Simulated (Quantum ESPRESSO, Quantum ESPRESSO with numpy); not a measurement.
# RbBr: polar coupling, polarons and model mobilities

Estimate the carrier mobilities of RbBr from masses, dielectric constants, phonons and deformation potentials.

Method: DFT PBE, scalar-relativistic, plane waves, PseudoDojo norm-conserving pseudopotentials, in Quantum ESPRESSO 7.5.

The database entry behind the starting cell differs from later determinations by our own check (about 0.5 % short), so it need not match the best structure at ambient conditions.

## (1) Set-up

Symmetry: Fm-3m, No. 225, cubic system. The conventional cell has a = 6.854 Å, b = 6.854 Å, c = 6.854 Å, α = 90.00°, β = 90.00°, γ = 90.00°. Nearest to Rb lie 6 Br at 3.43 Å. Br has 6 Rb at 3.43 Å nearest. Farther neighbours and most contacts between anions are not listed.

As a file:

```cif
data_structure
_symmetry_space_group_name_H-M 'Fm-3m'
_symmetry_Int_Tables_number 225
_cell_length_a 6.8540
_cell_length_b 6.8540
_cell_length_c 6.8540
_cell_angle_alpha 90.000
_cell_angle_beta 90.000
_cell_angle_gamma 90.000
_cell_volume 321.98
loop_
_atom_site_label
_atom_site_type_symbol
_atom_site_symmetry_multiplicity
_atom_site_Wyckoff_symbol
_atom_site_fract_x
_atom_site_fract_y
_atom_site_fract_z
_atom_site_occupancy
Rb1 Rb 4 a 0.00000 0.00000 0.00000 1
Br1 Br 4 b 0.50000 0.00000 0.00000 1
```

## (2) Ground state

The self-consistent density of the unstrained cell, on which its band runs build.

scf.in

```
 &control
    calculation='scf',
    prefix='x',
    outdir='./tmp',
    pseudo_dir='./pseudo',
    tprnfor=.true.,
    tstress=.true.,
 /
 &system
    ibrav=0,
    nat=2,
    ntyp=2,
    ecutwfc=46.0,
    occupations='fixed',
    nbnd=10,
 /
 &electrons
    conv_thr=1.0d-12,
    mixing_beta=0.7,
    electron_maxstep=100,
 /
ATOMIC_SPECIES
 Rb     85.4678  Rb.upf
 Br     79.9040  Br.upf
CELL_PARAMETERS angstrom
     0.000000000    3.427000000    3.427000000
     3.427000000    0.000000000    3.427000000
     3.427000000    3.427000000    0.000000000
ATOMIC_POSITIONS crystal
 Rb     0.000000000   0.000000000   0.000000000
 Br     0.500000000   0.500000000   0.500000000
K_POINTS automatic
 6 6 6 0 0 0
```

The run is started by

```sh
> OMP_NUM_THREADS=1 mpirun -n 4 pw.x -nk 4 -in scf.in > scf.out
```

The program printed:

```text
Program PWSCF v.7.5

     This program is part of the open-source Quantum ESPRESSO suite
     for quantum simulation of materials; please cite
         "P. Giannozzi et al., J. Phys.:Condens. Matter 21 395502 (2009);
         "P. Giannozzi et al., J. Phys.:Condens. Matter 29 465901 (2017);
         "P. Giannozzi et al., J. Chem. Phys. 152 154105 (2020);
     in publications or presentations arising from this work. More details at

     Message from routine setup:
[...]
Total force =     0.000000     Total SCF correction =     0.000000

     Computing stress (Cartesian axis) and pressure

          total   stress  (Ry/bohr**3)                   (kbar)     P=        9.57
   0.00006504  -0.00000000   0.00000000            9.57       -0.00        0.00
  -0.00000000   0.00006504  -0.00000000           -0.00        9.57       -0.00
   0.00000000  -0.00000000   0.00006504            0.00       -0.00        9.57

     Writing all to output data dir ./tmp/x.save/ :
     XML data file, charge density, pseudopotentials, collected wavefunctions

   JOB DONE.
[key lines of the parts left out:]
!    total energy              =     -85.73265977 Ry
convergence has been achieved in  11 iterations
```

Elapsed: 3.4 s, on 4 MPI ranks of Intel Xeon Platinum 8559C (Emerald Rapids), shared host; peak memory 0.08 GiB.

This step gave:

| Property | Result |
| --- | --- |
| free energy | -1166.4523 eV |
| energy per atom | -583.2261 eV |
| volume per atom | 40.25 Å³ |
| pressure | 0.9570 GPa |
| gap on the ground-state mesh | 4.365 eV |

At this level the gap is 4.37 eV on the k-mesh of the self-consistent run, which can miss the band edges.

## (3) Curvature at the band edges

The curvature is taken from levels at small steps around each extremum, in 13 directions and at two step lengths.

bands.in

```
 &control
  verbosity = 'high'
    calculation='bands',
    prefix='x',
    outdir='./tmp',
    pseudo_dir='./pseudo',
 /
 &system
  nbnd = 16
    ibrav=0,
    nat=2,
    ntyp=2,
    ecutwfc=46.0,
    occupations='fixed',
 /
 &electrons
  diago_full_acc = .true.
  diago_thr_init = 1.0d-9
    conv_thr=1.0d-12,
    mixing_beta=0.7,
    electron_maxstep=100,
 /
ATOMIC_SPECIES
 Rb     85.4678  Rb.upf
 Br     79.9040  Br.upf
CELL_PARAMETERS angstrom
     0.000000000    3.427000000    3.427000000
     3.427000000    0.000000000    3.427000000
     3.427000000    3.427000000    0.000000000
ATOMIC_POSITIONS crystal
 Rb     0.000000000   0.000000000   0.000000000
 Br     0.500000000   0.500000000   0.500000000
K_POINTS crystal
 106
   0.000000000  0.000000000  0.000000000 1
   0.000000000  0.004363392  0.004363392 1
   0.004363392  0.000000000  0.004363392 1
   0.004363392  0.004363392  0.000000000 1
   0.003085384  0.003085384  0.006170768 1
  -0.003085384  0.003085384  0.000000000 1
   0.003085384  0.006170768  0.003085384 1
  -0.003085384  0.000000000  0.003085384 1
      [... 98 more points cut here ...]
```

The run is started by

```sh
> OMP_NUM_THREADS=1 mpirun -n 4 pw.x -nk 4 -in bands.in > bands.out
```

The program printed:

```text
[banner, memory and clock lines left out]
Program PWSCF v.7.5

     Atomic positions and unit cell read from directory:
     ./tmp/x.save/

     Message from routine setup:
     using ibrav=0 with symmetry is DISCOURAGED, use correct ibrav instead

     G-vector sticks info

     bravais-lattice index     =            0
     lattice parameter (alat)  =       9.1586  a.u.
     unit-cell volume          =     543.2114 (a.u.)^3
     number of atoms/cell      =            2
     number of atomic types    =            2
     number of electrons       =        16.00
[...]
k = 0.0062-0.0000 0.0000 (  2837 PWs)   bands (ev):

   -23.1535 -10.9148  -7.2250  -7.2250  -7.2249   1.2669   1.2673   1.2673
[...]
k =-0.0000 0.0062 0.0000 (  2837 PWs)   bands (ev):

[...]
k =-0.0000-0.0000 0.0062 (  2837 PWs)   bands (ev):

[...]
[... levels at further points cut ...]
          k = 0.0134-0.0134-0.0134 (  2819 PWs)   bands (ev):

   -23.1535 -10.9149  -7.2250  -7.2250  -7.2248   1.2627   1.2660   1.2660
     5.6421   8.5517   8.5590   8.5590   9.4492   9.4492  12.2473  16.9735

     XML data file, pseudopotentials, collected wavefunctions
```

Wall time 11 s (4 MPI ranks); peak memory 0.08 GiB; 44 s of CPU time.

Numbers from this step:

| Quantity | Value |
| --- | --- |
| gap | 4.365 eV |
| least direct gap at the extrema | 4.365 eV |

Principal masses from central differences at 0.008 and 0.03 1/Å; none where several bands meet, where no mass tensor could be fitted or where the gap at the point is too small for a parabola; 0.04 and 0.08 1/Å away from Γ, extrapolated to zero step, since the plane-wave count jumps with k. Band extrema:

```csv
band,point,k1,k2,k3,valleys in the zone,degeneracy,E - E_VBM (eV),direct gap there (eV),m1 (m_e),m2 (m_e),m3 (m_e),DOS mass of one valley (m_e),conductivity mass (m_e),non-parabolicity (1/eV)
conduction,Γ,0,0,0,1,1,4.365,4.365,0.372,0.372,0.372,0.372,0.372,-
valence,Γ,0,0,0,1,3,0,4.365,-,-,-,-,-,-
```

The refined gap is 4.365 eV, within a few meV of the value on the ground-state mesh. The valence top is threefold here, which spin–orbit coupling would split.

## (4) Deformation potentials

Levels of different cells share no zero. Differences between bands need none; single edges are taken against the potential at the nuclei and a deep semicore band.

This step: DFT PBE, scalar-relativistic, plane waves, PseudoDojo norm-conserving pseudopotentials (Quantum ESPRESSO with numpy post-processing).

Numbers from this step:

| Quantity | Value |
| --- | --- |
| bulk modulus | 16.6 GPa |
| conduction volume potential | -0.409 eV, from the deepest semicore band |
| valence volume potential | 2.148 eV, from the deepest semicore band |
| C11 | 38.9 GPa |
| C12 | 5.4 GPa |
| C44 | 3.7 GPa |
| shear deformation potential b | -0.384 eV (Bir-Pikus, valence band at Γ) |
| shear deformation potential d | -0.915 eV (Bir-Pikus, valence band at Γ) |
| effective acoustic potentials | 0.41, 2.53 eV, electrons and holes, as the scattering model takes them: the volume part, with a shear part where a uniaxial potential or b and d were obtained; below cubic symmetry the r.m.s. over the strain directions that were run, each counted once |
| volume deformation potential of the gap | -2.557 eV, dE_gap/dlnV |
| pressure coefficient of the gap | 154 meV/GPa |

Central differences at +-0.01; hydro per unit volume strain; trig: xy = yz = xz; mean over a degenerate set; potential at the nuclei: smooth potential under a Gaussian of 0.2 Å, mean over atoms; neither reference gives absolute potentials. Deformation, by row:

```csv
strain,band,point,kx (Å⁻¹),ky (Å⁻¹),kz (Å⁻¹),"dE/d(strain), from the electrostatic potential at the nuclei (eV)",the same from the deepest semicore band (eV),lowest branch less the mean (eV),highest branch less the mean (eV)
hydro,conduction,Γ,0,0,0,-1.468,-0.409,-,-
hydro,valence,Γ,0,0,0,1.089,2.148,0,0
zz,conduction,Γ,0,0,0,-1.465,-0.404,-,-
zz,valence,Γ,0,0,0,1.087,2.148,-0.768,0.384
trig,conduction,Γ,0,0,0,-0.013,-0.009,-,-
trig,valence,Γ,0,0,0,0.004,0.008,-3.168,1.584
```

One per cent more volume, by uniform scaling, moves the gap of 4.37 eV by -26 meV.

## (5) Linear response at Γ

Polar scattering is set by the two dielectric constants and the longitudinal optical modes, which linear response at the zone centre gives.

This step: DFT PBE, scalar-relativistic, plane waves, PseudoDojo norm-conserving pseudopotentials (Quantum ESPRESSO 7.5).

ph.in

```
phonons
 &inputph
    prefix='x',
    outdir='./tmp',
    fildyn='g.dyn',
    tr2_ph=1.0d-16,
    epsil=.true.,
 /
0.000000000 0.000000000 0.000000000
```

scf.in is that of step 2.

The run is started by

```sh
> OMP_NUM_THREADS=1 mpirun -n 4 ph.x -nk 4 -in ph.in > ph.out
```

The program printed:

```text
[banner, memory and clock lines left out]
Program PHONON v.7.5

     ./tmp/x.save/

     IMPORTANT: XC functional enforced from input :
     Exchange-correlation= PBE
                           (   1   4   3   4   0   0   0)
     Any further DFT definition will be discarded
     Please, verify this is what you really want

     G-vector sticks info

     Reading collected, re-writing distributed wavefunctions in ./tmp/

     Number and degeneracy of irreps per q-point
       N         xq(1)         xq(2)         xq(3)   N irreps
[...]
freq (    1) =       0.056031 [THz] =       1.868976 [cm-1]
     freq (    2) =       0.056031 [THz] =       1.868976 [cm-1]
     freq (    3) =       0.056031 [THz] =       1.868976 [cm-1]
     freq (    4) =       2.708624 [THz] =      90.349963 [cm-1]
     freq (    5) =       2.708624 [THz] =      90.349963 [cm-1]
     freq (    6) =       2.708624 [THz] =      90.349963 [cm-1]
 **************************************************************************

     Mode symmetry, O_h (m-3m)  point group:

     freq (   1-   3) =          1.9  [cm-1]   --> T_1u G_15  G_4- I
     freq (   4-   6) =         90.3  [cm-1]   --> T_1u G_15  G_4- I
```

Wall time 27 s (4 MPI ranks); peak memory 0.25 GiB; 1.8 min of CPU time.

Numbers from this step:

- Γ frequencies: 1.87, 1.87, 1.87, 90.35, 90.35, 90.35 cm⁻¹ (negative: imaginary), no sum rule, no LO-TO term
- Γ symmetry: T_1u G_15 G_4- I, T_1u G_15 G_4- I, T_1u G_15 G_4- I, T_1u G_15 G_4- I, T_1u G_15 G_4- I, T_1u G_15 G_4- I

ε∞:

```
2.55 0.00 0.00
0.00 2.55 0.00
0.00 0.00 2.55
```

Born charge (rows field, columns displacement), before the sum rule (e), principal values of the symmetric part by kind of site:

```csv
atom,atoms with these values,low,middle,high,mean
Rb1,1,1.16,1.16,1.16,1.16
Br2,1,-1.16,-1.16,-1.16,-1.16
```

In full for Rb1:

```
1.16 0.00 0.00
0.00 1.16 0.00
0.00 0.00 1.16
```

Normalised displacements of the dynamical-matrix file; no sum rule. Modes at Γ, with each element's share of the kinetic energy:

```csv
mode,frequency (cm⁻¹),symmetry,Rb %,Br %
1,1.9,T_1u G_15 G_4- I,52,48
2,1.9,T_1u G_15 G_4- I,52,48
3,1.9,T_1u G_15 G_4- I,52,48
4,90.3,T_1u G_15 G_4- I,48,52
5,90.3,T_1u G_15 G_4- I,48,52
6,90.3,T_1u G_15 G_4- I,48,52
```

Displacements in mode 5 (90.3 cm⁻¹), the largest set to 1:
```
Rb1  0.88 -0.93  0.74
Br2 -0.94  1.00 -0.79
```

The ε∞ is isotropic, 2.55. Mean Born charge (rows field, columns displacement), before the sum rule: Rb1 1.16, Br2 -1.16 e.

## (6) Modes, infrared intensities and the static constant

The dynamical matrix is diagonalised with the sum rule, and the modes' dipoles give the ionic part of the static constant.

dynmat.in

```
 &input
    fildyn='g.dyn',
    asr='simple',
    fileig='dynmat.eig',
    lperm=.true.,
 /
```

The run is started by

```sh
> dynmat.x -in dynmat.in > dynmat.out
```

The program printed:

```text
[banner, memory and clock lines left out]
Program DYNMAT v.7.5

     Reading Dynamical Matrix from file g.dyn
     ...Force constants read
     ...epsilon and Z* read
     A direction for q was not specified:TO-LO splitting will be absent

     Polarizability (A^3 units)
     multiply by 0.659419 for Clausius-Mossotti correction
         9.925280    0.000000   -0.000000
         0.000000    9.925280    0.000000
        -0.000000    0.000000    9.925280

     IR activities are in (D/A)^2/amu units

# mode   [cm-1]    [THz]      IR
    1      0.00    0.0000    0.0000
    2      0.00    0.0000    0.0000
    3      0.00    0.0000    0.0000
    4     90.33    2.7080    0.7480
    5     90.33    2.7080    0.7480
    6     90.33    2.7080    0.7480

Electronic dielectric permittivity tensor (relative, adimensional)
[...]
... with zone-center polar mode contributions
[...]
0.000000    4.978477    0.000000
         0.000000    0.000000    4.978477
```

The job ended after 0.6 s (1 thread; peak memory 0.25 GiB).

This step gave:

```yaml
frequencies: 0, 0, 0, 90.33, 90.33, 90.33 cm⁻¹
```

Unit eigenvectors of the mass-weighted matrix after the sum rule; no LO-TO term. The modes at Γ (shares of kinetic energy by element, %):

```csv
mode,frequency (cm⁻¹),symmetry,Rb %,Br %
1,0.0,T_1u G_15 G_4- I,52,48
2,0.0,T_1u G_15 G_4- I,52,48
3,0.0,T_1u G_15 G_4- I,52,48
4,90.3,T_1u G_15 G_4- I,48,52
5,90.3,T_1u G_15 G_4- I,48,52
6,90.3,T_1u G_15 G_4- I,48,52
```

Each mode apart, no LO-TO term. Lines of the infrared spectrum (strongest = 100):

```csv
position (cm⁻¹),lines merged,label,"IR intensity, relative"
90,3,T_1u G_15 G_4- I,100
```

ε₀ (ions relaxed, fixed cell):

```
4.98 0.00 0.00
0.00 4.98 0.00
0.00 0.00 4.98
```

The highest mode in this list at Γ, 90.3 cm⁻¹, has its largest share on Br (52 % of the kinetic energy). The infrared spectrum is led by the line at 90 cm⁻¹ (T_1u G_15 G_4- I).

## (7) Zone-centre modes with the field of longitudinal waves

dynmat.in

```
 &input
    fildyn='g.dyn',
    asr='simple',
    fileig='dynmat.eig',
    q(1)=1.0,
    q(2)=0.0,
    q(3)=0.0,
 /
```

The run is started by

```sh
> dynmat.x -in dynmat.in > dynmat.out
```

The program printed:

```text
[banner, memory and clock lines left out]
Program DYNMAT v.7.5

     Reading Dynamical Matrix from file g.dyn
     ...Force constants read
     ...epsilon and Z* read

     Polarizability (A^3 units)
     multiply by 0.659419 for Clausius-Mossotti correction
         9.925280    0.000000   -0.000000
         0.000000    9.925280    0.000000
        -0.000000    0.000000    9.925280

     IR activities are in (D/A)^2/amu units

# mode   [cm-1]    [THz]      IR
    1      0.00    0.0000    0.0000
    2      0.00    0.0000    0.0000
    3      0.00    0.0000    0.0000
    4     90.33    2.7080    0.7480
    5     90.33    2.7080    0.7480
    6    126.23    3.7843    0.7480
```

It took 0.6 s on 1 thread; peak memory 0.25 GiB.

This step gave:

* frequencies: 0, 0, 0, 90.33, 90.33, 126.2 cm⁻¹

## (8) Models fed with these numbers

The masses and dielectric data now enter closed formulas: Feynman's polaron for polar coupling.

This step: DFT PBE, scalar-relativistic, plane waves, PseudoDojo norm-conserving pseudopotentials (Quantum ESPRESSO with numpy post-processing).

Isotropic Froehlich model, one effective LO mode; binding, v, w, mass and radius near 0 K, while the mobility takes v and w at 300 K. Polarons, by row:

```csv
carrier,Froehlich alpha,alpha hw (meV),Feynman binding energy (meV),v,w,model mass v²/w² (band masses),radius (Å),Hellwarth mobility at 300 K (cm²/Vs)
electron,3.44,53.8,57,3.48,2.42,2.07,33.1,19.3
hole,10.2,159,219,13.1,1.19,121,4.16,0.162
```

Polar modes alone. The electron mobility, Hellwarth polaron by temperature:

```csv
temperature (K),"electron mobility, Hellwarth polaron (cm²/Vs)"
100,41.3
150,27.9
200,23.3
300,19.3
400,17.3
500,15.9
700,14.1
```

Polar modes alone. The hole mobility, Hellwarth polaron by temperature:

```csv
temperature (K),"hole mobility, Hellwarth polaron (cm²/Vs)"
100,0.433
150,0.187
200,0.151
300,0.162
400,0.186
500,0.206
700,0.233
```

Formulas: α = (e²/4πε₀ħ)(1/ε∞ − 1/ε₀)√(m/2ħω) with the density-of-states mass of one valley; Feynman's variational v and w at temperature (Ōsaka), with Hellwarth's mobility on the conductivity mass; acoustic rate ∝ D² kT g(E)/C; Brooks–Herring impurities; elastic rates added at each energy, and the polar term solved with its in-scattering on Rode's ladder of energies E ± ħω; hydrogenic level 13.6 eV · m/ε₀² on the conductivity mass.

The models took:

| Item | Value |
| --- | --- |
| masses from | DFT PBE, scalar-relativistic, plane waves, PseudoDojo norm-conserving pseudopotentials  |
| coupling from | DFT PBE, scalar-relativistic, plane waves, PseudoDojo norm-conserving pseudopotentials  |
| ε∞ | 2.55  |
| ε static | 4.979  |
| LO energy | 15.65 meV, effective (Hellwarth-Biaggio B) |
| longitudinal modulus | 28.4 GPa |
| potential reference | deepest semicore band  |
| electron DOS mass | 0.372 m_e, one valley and band |
| electron conductivity mass | 0.372 m_e |
| electron valleys or bands | 1  |
| hole DOS mass | 3.25 m_e, one valley and band |
| hole conductivity mass | 2.98 m_e |
| hole valleys or bands | 3  |

## (9) Summary of results

```json
{"electron polaron": "α = 3.44, binding 57 meV, Hellwarth mobility (polar modes) 19.3 cm²/Vs at 300 K", "hole polaron": "α = 10.2, binding 219 meV, Hellwarth mobility (polar modes) 0.162 cm²/Vs at 300 K"}
```

**Reading.** The electron couples with intermediate strength. The hole couples strongly (α over 6): the continuum model fails near the lattice spacing, and a small polaron is likely. No relaxation-time mobility is given for the electron: its polar coupling is too strong for a scattering picture. No relaxation-time mobility is given for the hole: its polar coupling is too strong for a scattering picture. The continuum model cannot tell whether a carrier traps itself on a few atoms, as holes do in many halides and oxides. The polaron radius of the hole lies under the size of the cell, where the continuum picture fails. These are closed-form models on parabolic, isotropic bands, good for trends. They leave out intervalley, optical deformation and piezoelectric scattering, so where polar coupling is weak the mobilities can be several times too high, for holes up to ten times. Semilocal functionals usually give gaps that are too small, and light masses that are too light along with them. Spin–orbit coupling is left out, which can shift and split bands of the heavier elements.

[Launcher and loader lines and one remark on files are left out of these logs.]

[Logs are printed without paths, hosts, clocks, repeated set-up lines and the standing remarks that a program may print on its own settings, such as how far it seeks lower states.]

[Hosts, paths, dates, database ids (printed as entryN), source tags and the programs' standing remarks are cut or masked in the printed files.]
